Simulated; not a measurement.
# LiMnO2: which magnetic order is lowest, part 2 of 2

Does LiMnO2 prefer parallel or opposed moments?

Plane-wave spin-polarised DFT; first run at LDA with U = 4 eV on Mn d; each input names its own settings.

So far, largest site moment (μB): step 2 (run 1 (ferro +)) 3.29; step 3 (order 2, typed as antiferro q=(1/2,1/2,0) +−) 3.28; step 4 (start 3: antiferro q=(1/2,1/2,1/2) +−) 3.28.

### Step 5. Run 4 (antiferro q=(0,1/2,0) +−)

Level of this step: LDA with U = 4 eV on Mn d; plane-wave spin-polarised DFT, collinear, default PAW files, self-consistent single point.

The density is converged from the given moments; the state reached depends on that start.

The shells start from the occupation matrices of the lowest run so far, in the hope that the orders share one orbital state.

The cell is doubled to 8 atoms to hold this order.

This run holds the same structure in another cell (a 6.123 → 3.062 Å, b 5.441 → 6.123 Å, c 5.020 → 5.358 Å, α 86.0 → 113.1°, β 79.0 → 113.1°, γ 27.3 → 54.6°).

Contents of input.yaml:

```yaml
crystal:
  lattice:
    - [2.7203706519, -1.404937245, 0.0]
    - [5.4407413038, 2.80987449, 0.0]
    - [-2.3676886048, 0.0, 4.8062556516]
  atoms:
    - { symbol: Li, position: [0.5, 0.25, 0.5] }
    - { symbol: Li, position: [0.5, 0.75, 0.5] }
    - { symbol: Mn, position: [0.0, 0.0, 0.0], spin: 4.5 }
    - { symbol: Mn, position: [0.0, 0.5, 0.0], spin: -4.5 }
    - { symbol: O, position: [0.72637246, 0.36318623, 0.23376538] }
    - { symbol: O, position: [0.72637246, 0.86318623, 0.23376538] }
    - { symbol: O, position: [0.27362754, 0.13681377, 0.76623462] }
    - { symbol: O, position: [0.27362754, 0.63681377, 0.76623462] }
magnetization:
  spin_polarized: true
kpoints:
  mp_grid: { grid: [10, 5, 6] }
hamiltonian:
  xc: lda
  hubbard:
    occupation_matrices:
      a1_more:
        matrix:
          - [0.9978, -0.0005, 0.0, 0.0, 0.0]
          - [-0.0005, 0.9886, 0.0, -0.0075, 0.0]
          - [0.0, 0.0, 0.623, 0.0, 0.2269]
          - [0.0, -0.0075, 0.0, 0.9915, 0.0]
          - [0.0, 0.0, 0.2269, 0.0, 0.8586]
      a1_less:
        matrix:
          - [0.0826, -0.0082, 0.0, 0.0081, 0.0]
          - [-0.0082, 0.1177, 0.0, 0.0278, 0.0]
          - [0.0, 0.0, 0.2219, 0.0, -0.0832]
          - [0.0081, 0.0278, 0.0, 0.115, 0.0]
          - [0.0, 0.0, -0.0832, 0.0, 0.134]
    sites:
      - { site: 2, l: d, u_eff: 4.0, starting_ns: [{ spin: up, occupation_matrix: a1_more }, { spin: down, occupation_matrix: a1_less }] }
      - { site: 3, l: d, u_eff: 4.0, starting_ns: [{ spin: up, occupation_matrix: a1_less }, { spin: down, occupation_matrix: a1_more }] }
scf:
  occupations: { method: fermi_dirac, width: 0.02 }
  lower_state_search: "off"
checkpoint:
  write: ground.run
  compress: false
  write_wavefunctions: false
  write_every: 100000
```

Run with:

```sh
> dft run input.yaml --threads 2 --pin off --max-ram 5120MiB --backend cpu --events-out ev --progress --plain --runs-dir out
```

Numbers of over 12 decimals in the logs are rounded to 6 here.

Log:

```text
[...]
Crystal: 8 atoms, lattice volume = 73.477 Å³
Basis set: ecut = 420 eV, 1433 PW (Γ)
Bands: 43, of which v1, the nominal top of the filled ones, is band 30 counted from 1 (29 counted from 0)
Symmetry: 2 space group operations
[...]
k-points: 152 of 300
[...]
Starting moments: Σ|m| = 9 μB on 2 of 8 sites
[...]
Free energy (F): -10307.719214 eV
[...]
Internal energy: -10307.719214 eV  (E = F + TS)
E sigma→0 (E₀):  -10307.719214 eV
Fermi energy:    9.446009 eV
[...]
--- Specified on-site occupations, and those of the state reported ---
  electrons in the specified blocks: 10.2614 specified, 10.2845 found
[...]
Occupation matrices written to <dir>
[key lines of the parts left out:]
SCF converged after 12 iterations
Magnetization: 0.0000 μB (30.0000 up, 30.0000 down)
```

The job ended after 27 s (2 threads of Arm Neoverse V2, shared host; peak memory 0.97 GiB).

The run ends antiferromagnetic, with moments up to 3.26 μB, 15.0 meV an atom below the first run in free energy.

### Step 6. Start 5: antiferro q=(0,1/2,1/2) +−

To compare like with like, the orbital state of the lowest run so far is carried over.

The cell is doubled to 8 atoms to hold this order.

This run holds the same structure in another cell (c 5.358 → 5.020 Å, α 113.1 → 79.0°, β 113.1 → 93.8°).

Contents of input.yaml:

```yaml
crystal:
  lattice:
    - [2.7203706519, -1.404937245, 0.0]
    - [5.4407413038, 2.80987449, 0.0]
    - [0.3526820471, 1.404937245, 4.8062556516]
  atoms:
    - { symbol: Li, position: [0.5, 0.0, 0.5] }
    - { symbol: Li, position: [0.5, 0.5, 0.5] }
    - { symbol: Mn, position: [0.0, 0.0, 0.0], spin: 4.5 }
    - { symbol: Mn, position: [0.0, 0.5, 0.0], spin: -4.5 }
    - { symbol: O, position: [0.72637246, 0.24630354, 0.23376538] }
    - { symbol: O, position: [0.72637246, 0.74630354, 0.23376538] }
    - { symbol: O, position: [0.27362754, 0.75369646, 0.76623462] }
    - { symbol: O, position: [0.27362754, 0.25369646, 0.76623462] }
magnetization:
  spin_polarized: true
kpoints:
  mp_grid: { grid: [9, 5, 5] }
hamiltonian:
  xc: lda
  hubbard:
    occupation_matrices:
      a1_more:
        matrix:
          - [0.996, 0.0011, -0.0007, 0.0004, 0.0007]
          - [0.0011, 0.9873, -0.0037, -0.0064, 0.0033]
          - [-0.0007, -0.0037, 0.6222, -0.0024, 0.2255]
          - [0.0004, -0.0064, -0.0024, 0.9914, 0.0017]
          - [0.0007, 0.0033, 0.2255, 0.0017, 0.862]
      a1_less:
        matrix:
          - [0.0907, -0.0108, -0.001, 0.0056, -0.0004]
          - [-0.0108, 0.1204, -0.0039, 0.0249, -0.0019]
          - [-0.001, -0.0039, 0.2188, -0.0021, -0.0827]
          - [0.0056, 0.0249, -0.0021, 0.1191, -0.0011]
          - [-0.0004, -0.0019, -0.0827, -0.0011, 0.1343]
    sites:
      - { site: 2, l: d, u_eff: 4.0, starting_ns: [{ spin: up, occupation_matrix: a1_more }, { spin: down, occupation_matrix: a1_less }] }
      - { site: 3, l: d, u_eff: 4.0, starting_ns: [{ spin: up, occupation_matrix: a1_less }, { spin: down, occupation_matrix: a1_more }] }
scf:
  occupations: { method: fermi_dirac, width: 0.02 }
  lower_state_search: "off"
checkpoint:
  write: ground.run
  compress: false
  write_wavefunctions: false
  write_every: 100000
```

Log:

```text
[...]
Crystal: 8 atoms, lattice volume = 73.477 Å³
Basis set: ecut = 420 eV, 1441 PW (Γ)
Bands: 43, of which v1, the nominal top of the filled ones, is band 30 counted from 1 (29 counted from 0)
Symmetry: 2 space group operations
[...]
k-points: 113 of 225
[...]
Starting moments: Σ|m| = 9 μB on 2 of 8 sites
[...]
Free energy (F): -10307.719321 eV
[...]
Internal energy: -10307.719321 eV  (E = F + TS)
E sigma→0 (E₀):  -10307.719321 eV
Fermi energy:    9.457445 eV
[...]
--- Specified on-site occupations, and those of the state reported ---
  electrons in the specified blocks: 10.2844 specified, 10.2842 found
[...]
Occupation matrices written to <dir>
[key lines of the parts left out:]
SCF converged after 12 iterations
Magnetization: 0.0000 μB (30.0000 up, 30.0000 down)
```

Run time: 21 s. Hardware: 2 threads; peak memory 0.8 GiB.

The run ends antiferromagnetic, with moments up to 3.27 μB, 15.1 meV an atom below the first run in free energy.

### Step 7. Run 6 (antiferro q=(0,1/2,0) +−)

An open shell under U can end in several orbital states, so this order is run again from the occupation matrices of the lowest run so far.

Contents of input.yaml:

```yaml
crystal:
  lattice:
    - [2.7203706519, -1.404937245, 0.0]
    - [5.4407413038, 2.80987449, 0.0]
    - [-2.3676886048, 0.0, 4.8062556516]
  atoms:
    - { symbol: Li, position: [0.5, 0.25, 0.5] }
    - { symbol: Li, position: [0.5, 0.75, 0.5] }
    - { symbol: Mn, position: [0.0, 0.0, 0.0], spin: 4.5 }
    - { symbol: Mn, position: [0.0, 0.5, 0.0], spin: -4.5 }
    - { symbol: O, position: [0.72637246, 0.36318623, 0.23376538] }
    - { symbol: O, position: [0.72637246, 0.86318623, 0.23376538] }
    - { symbol: O, position: [0.27362754, 0.13681377, 0.76623462] }
    - { symbol: O, position: [0.27362754, 0.63681377, 0.76623462] }
magnetization:
  spin_polarized: true
kpoints:
  mp_grid: { grid: [10, 5, 6] }
hamiltonian:
  xc: lda
  hubbard:
    occupation_matrices:
      a1_more:
        matrix:
          - [0.996, 0.0011, -0.0006, 0.0004, 0.0007]
          - [0.0011, 0.9872, -0.0036, -0.0065, 0.0033]
          - [-0.0006, -0.0036, 0.6227, -0.0022, 0.2254]
          - [0.0004, -0.0065, -0.0022, 0.9913, 0.0016]
          - [0.0007, 0.0033, 0.2254, 0.0016, 0.862]
      a1_less:
        matrix:
          - [0.0907, -0.0109, -0.0009, 0.0055, -0.0005]
          - [-0.0109, 0.1204, -0.0039, 0.0249, -0.0019]
          - [-0.0009, -0.0039, 0.2188, -0.002, -0.0826]
          - [0.0055, 0.0249, -0.002, 0.119, -0.0011]
          - [-0.0005, -0.0019, -0.0826, -0.0011, 0.1341]
    sites:
      - { site: 2, l: d, u_eff: 4.0, starting_ns: [{ spin: up, occupation_matrix: a1_more }, { spin: down, occupation_matrix: a1_less }] }
      - { site: 3, l: d, u_eff: 4.0, starting_ns: [{ spin: up, occupation_matrix: a1_less }, { spin: down, occupation_matrix: a1_more }] }
scf:
  occupations: { method: fermi_dirac, width: 0.02 }
  lower_state_search: "off"
checkpoint:
  write: ground.run
  compress: false
  write_wavefunctions: false
  write_every: 100000
```

Log:

```text
[...]
Crystal: 8 atoms, lattice volume = 73.477 Å³
Basis set: ecut = 420 eV, 1433 PW (Γ)
Bands: 43, of which v1, the nominal top of the filled ones, is band 30 counted from 1 (29 counted from 0)
Symmetry: 2 space group operations
[...]
k-points: 152 of 300
[...]
Starting moments: Σ|m| = 9 μB on 2 of 8 sites
[...]
Free energy (F): -10307.719214 eV
[...]
Internal energy: -10307.719214 eV  (E = F + TS)
E sigma→0 (E₀):  -10307.719214 eV
Fermi energy:    9.446011 eV
[...]
--- Specified on-site occupations, and those of the state reported ---
  electrons in the specified blocks: 10.2844 specified, 10.2845 found
[...]
Occupation matrices written to <dir>
[key lines of the parts left out:]
SCF converged after 12 iterations
Magnetization: 0.0000 μB (30.0000 up, 30.0000 down)
```

It took 27 s on 2 threads; peak memory 0.97 GiB.

The run ends antiferromagnetic, with moments up to 3.26 μB, 15.0 meV an atom below the first run in free energy.

It ends on the same state as the earlier run of this order.

### Step 8. Run 7 (antiferro q=(1/2,1/2,1/2) +−)

An open shell under U can end in several orbital states, so this order is run again from the occupation matrices of the lowest run so far.

input.yaml, the sections that differ from step 7:

```yaml
crystal:
  lattice:
    - [5.4407413038, -2.80987449, 0.0]
    - [5.4407413038, 0.0, 0.0]
    - [0.3526820471, -1.404937245, 4.8062556516]
  atoms:
    - { symbol: Li, position: [0.75, 0.5, 0.5] }
    - { symbol: Li, position: [0.25, 0.5, 0.5] }
    - { symbol: Mn, position: [0.0, 0.0, 0.0], spin: 4.5 }
    - { symbol: Mn, position: [0.5, 0.0, 0.0], spin: -4.5 }
    - { symbol: O, position: [0.88311731, 0.72637246, 0.23376538] }
    - { symbol: O, position: [0.38311731, 0.72637246, 0.23376538] }
    - { symbol: O, position: [0.61688269, 0.27362754, 0.76623462] }
    - { symbol: O, position: [0.11688269, 0.27362754, 0.76623462] }
kpoints:
  mp_grid: { grid: [9, 9, 9] }
# magnetization, hamiltonian, scf, checkpoint: as in step 7
```

Log:

```text
[...]
Free energy (F): -10307.652525 eV
[...]
Internal energy: -10307.652525 eV  (E = F + TS)
E sigma→0 (E₀):  -10307.652525 eV
Fermi energy:    9.438954 eV
[...]
--- Specified on-site occupations, and those of the state reported ---
  electrons in the specified blocks: 10.2844 specified, 10.2614 found
[...]
Occupation matrices written to <dir>
[key lines of the parts left out:]
SCF converged after 15 iterations
Magnetization: 0.0000 μB (30.0000 up, 30.0000 down)
```

Elapsed: 41 s, on 2 threads; peak memory 1.7 GiB; 81 s of CPU time.

The run ends antiferromagnetic, with moments up to 3.28 μB, 6.70 meV an atom below the first run in free energy.

It ends on the same state as the earlier run of this order.

### Step 9. Start 8: antiferro q=(1/2,1/2,0) +−

An open shell under U can end in several orbital states, so this order is run again from the occupation matrices of the lowest run so far.

input.yaml, the sections that differ from step 8:

```yaml
crystal:
  lattice:
    - [5.4407413038, -2.80987449, 0.0]
    - [5.4407413038, 0.0, 0.0]
    - [-2.3676886048, 0.0, 4.8062556516]
  atoms:
    - { symbol: Li, position: [0.0, 0.5, 0.5] }
    - { symbol: Li, position: [0.5, 0.5, 0.5] }
    - { symbol: Mn, position: [0.0, 0.0, 0.0], spin: 4.5 }
    - { symbol: Mn, position: [0.5, 0.0, 0.0], spin: -4.5 }
    - { symbol: O, position: [0.0, 0.72637246, 0.23376538] }
    - { symbol: O, position: [0.5, 0.72637246, 0.23376538] }
    - { symbol: O, position: [0.0, 0.27362754, 0.76623462] }
    - { symbol: O, position: [0.5, 0.27362754, 0.76623462] }
kpoints:
  mp_grid: { grid: [5, 10, 6] }
# magnetization, hamiltonian, scf, checkpoint: as in step 8
```

Log:

```text
[...]
Crystal: 8 atoms, lattice volume = 73.477 Å³
Basis set: ecut = 420 eV, 1427 PW (Γ), FFT grids on a1−a2, a2, a3
Bands: 43, of which v1, the nominal top of the filled ones, is band 30 counted from 1 (29 counted from 0)
Symmetry: 2 space group operations
k-points: 152 of 300
[...]
Starting moments: Σ|m| = 9 μB on 2 of 8 sites
[...]
Free energy (F): -10307.649457 eV
[...]
Internal energy: -10307.649457 eV  (E = F + TS)
E sigma→0 (E₀):  -10307.649457 eV
Fermi energy:    9.445913 eV
[...]
--- Specified on-site occupations, and those of the state reported ---
  electrons in the specified blocks: 10.2844 specified, 10.2607 found
[...]
Occupation matrices written to <dir>
[key lines of the parts left out:]
SCF converged after 15 iterations
Magnetization: 0.0000 μB (30.0000 up, 30.0000 down)
```

Run time: 25 s. Hardware: 2 threads; peak memory 0.9 GiB.

The run ends antiferromagnetic, with moments up to 3.28 μB, 6.32 meV an atom below the first run in free energy.

It ends on the same state as the earlier run of this order.

### Step 10. Order 9, typed as ferro +

An open shell under U can end in several orbital states, so this order is run again from the occupation matrices of the lowest run so far.

Contents of input.yaml:

```yaml
crystal:
  lattice:
    - [2.7203706519, -1.404937245, 0.0]
    - [2.7203706519, 1.404937245, 0.0]
    - [-2.3676886048, 0.0, 4.8062556516]
  atoms:
    - { symbol: Li, position: [0.5, 0.5, 0.5] }
    - { symbol: Mn, position: [0.0, 0.0, 0.0], spin: 4.5 }
    - { symbol: O, position: [0.72637246, 0.72637246, 0.23376538] }
    - { symbol: O, position: [0.27362754, 0.27362754, 0.76623462] }
magnetization:
  spin_polarized: true
kpoints:
  mp_grid: { grid: [10, 10, 6] }
hamiltonian:
  xc: lda
  hubbard:
    occupation_matrices:
      a1_more:
        matrix:
          - [0.996, 0.0011, -0.0006, 0.0004, 0.0007]
          - [0.0011, 0.9872, -0.0036, -0.0065, 0.0033]
          - [-0.0006, -0.0036, 0.6227, -0.0022, 0.2254]
          - [0.0004, -0.0065, -0.0022, 0.9913, 0.0016]
          - [0.0007, 0.0033, 0.2254, 0.0016, 0.862]
      a1_less:
        matrix:
          - [0.0907, -0.0109, -0.0009, 0.0055, -0.0005]
          - [-0.0109, 0.1204, -0.0039, 0.0249, -0.0019]
          - [-0.0009, -0.0039, 0.2188, -0.002, -0.0826]
          - [0.0055, 0.0249, -0.002, 0.119, -0.0011]
          - [-0.0005, -0.0019, -0.0826, -0.0011, 0.1341]
    sites:
      - { site: 1, l: d, u_eff: 4.0, starting_ns: [{ spin: up, occupation_matrix: a1_more }, { spin: down, occupation_matrix: a1_less }] }
scf:
  occupations: { method: fermi_dirac, width: 0.02 }
  lower_state_search: "off"
checkpoint:
  write: ground.run
  compress: false
  write_wavefunctions: false
  write_every: 100000
```

Log:

```text
[...]
Crystal: 4 atoms, lattice volume = 36.739 Å³
Basis set: ecut = 420 eV, 715 PW (Γ)
Bands: 22, of which v1, the nominal top of the filled ones, is band 15 counted from 1 (14 counted from 0)
Symmetry: 2 space group operations
k-points: 304 of 600
[...]
Starting moments: Σ|m| = 4.5 μB on 1 of 4 sites
[...]
Free energy (F): -5153.799455 eV
[...]
Internal energy: -5153.799455 eV  (E = F + TS)
E sigma→0 (E₀):  -5153.799455 eV
Fermi energy:    9.599633 eV
[...]
--- Specified on-site occupations, and those of the state reported ---
  electrons in the specified blocks: 5.1422 specified, 5.1261 found
[...]
Occupation matrices written to <dir>
[key lines of the parts left out:]
SCF converged after 13 iterations
Magnetization: 4.0000 μB (17.0000 up, 13.0000 down)
```

Wall time 15 s (2 threads); peak memory 0.64 GiB.

The run ends ferromagnetic, with moments up to 3.29 μB.

It ends on the same state as the earlier run of this order.

### Step 11. Energies of the orders

Lowest of the starts tried; no proof of the ground state. Ranking, by row:

| typed order | final state | order kept | energy over the lowest (meV an atom) | energy (meV a magnetic atom) | largest moment (μB) | net moment (μB a cell) | atoms |
| --- | --- | --- | --- | --- | --- | --- | --- |
| antiferro q=(0,1/2,1/2) +- | antiferromagnetic | yes | 0 | 0 | 3.266 | 0 | 8 |
| antiferro q=(0,1/2,0) +- | antiferromagnetic | yes | 0.013 | 0.054 | 3.265 | 0 | 8 |
| antiferro q=(1/2,1/2,1/2) +- | antiferromagnetic | yes | 8.35 | 33.4 | 3.278 | 0 | 8 |
| antiferro q=(1/2,1/2,0) +- | antiferromagnetic | yes | 8.733 | 34.93 | 3.277 | 0 | 8 |
| ferro + | ferromagnetic | yes | 15.05 | 60.21 | 3.292 | 4 | 4 |

### Step 12. Check by the couplings

Couplings from a run on the lowest state (constrained moments), the nearest shells, then any above a tenth of the largest J:

| pair | distance (Å) | mean J (meV) | range within the shell (meV) |
| --- | --- | --- | --- |
| Mn–Mn | 2.81 | -11.2 | 0 |
| Mn–Mn | 3.06 | -3.24 | 0.26 |
| Mn–Mn | 5.02 | 0.0724 | 0.068 |
| Mn–Mn | 5.36 | -0.0639 | 0 |
| Mn–Mn | 5.44 | -0.0291 | 0 |
| Mn–Mn | 5.62 | -0.362 | 0 |
| Mn–Mn | 5.70 | -0.212 | 0 |
| Mn–Mn | 6.05 | 0.0646 | 0.0094 |

With E = −Σ J e·e over ordered pairs, summed pair by pair out to 11.66 Å, the orders cost (meV a magnetic atom):

| typed order | self-consistent | from the couplings |
| --- | --- | --- |
| antiferro q=(0,1/2,1/2) +- | 0.0 | 0.0 |
| antiferro q=(0,1/2,0) +- | 0.1 | 0.1 |
| antiferro q=(1/2,1/2,1/2) +- | 33.4 | 31.2 |
| antiferro q=(1/2,1/2,0) +- | 34.9 | 32.6 |
| ferro + | 60.2 | 57.1 |

### Step 13. Results

```yaml
lowest_state_found: antiferromagnetic (typed antiferro q=(0,1/2,1/2) +−)
largest_site_moment_in_that_state: 3.27 μB
net_moment_a_cell_in_that_state: 0 μB
next_state: antiferromagnetic, 0.0538 meV a magnetic atom higher
```

Of the runs that finished, the antiferromagnetic state from the start «antiferro q=(0,1/2,1/2) +−» lies lowest, with moments up to 3.27 μB, 0.054 meV a magnetic atom below the next, another antiferromagnetic state. The two lowest states lie so close that the mesh, the functional or spin–orbit coupling could swap them. The moments on Mn change by no more than 1 % between the orders, so they keep their size. A coupling run on the lowest state with moments reads a negative rotation (-2.5 meV a cell at q = (0.33, -0.40, 0.20) of its cell, a point of a coarse mesh), so another order, collinear or not, may lie lower; for orders in the ranking the self-consistent energies outweigh this reading. The couplings rank the orders as the self-consistent runs do; the largest miss is 3.11 meV, on an order at 60.2 meV.

What this leaves open: The k meshes of the cells are not all equivalent, which blurs small differences. Only 5 distinct collinear end states were compared; further patterns, canted and longer-period orders are not in the ranking. The cell is a computed entry of a database, at its computed volume; whether it is the phase that this substance takes at low temperature was not checked, so the results belong to this structure alone. The program's own search for lower states was off in the run that this rests on.

[Logs and program files are shortened in this print: banners, set-up blocks, solver, clock and traceback lines can be left out without a mark of their own.]

[Logs are printed without paths, hosts, clocks, repeated set-up lines and the standing remarks that a program may print on its own settings, such as how far it seeks lower states.]

[Hosts, paths, dates, database ids (printed as entryN), source tags and the programs' standing remarks are cut or masked in the printed files.]

[Where a cell is said to come from a database of computed structures, the database is the Materials Project.]
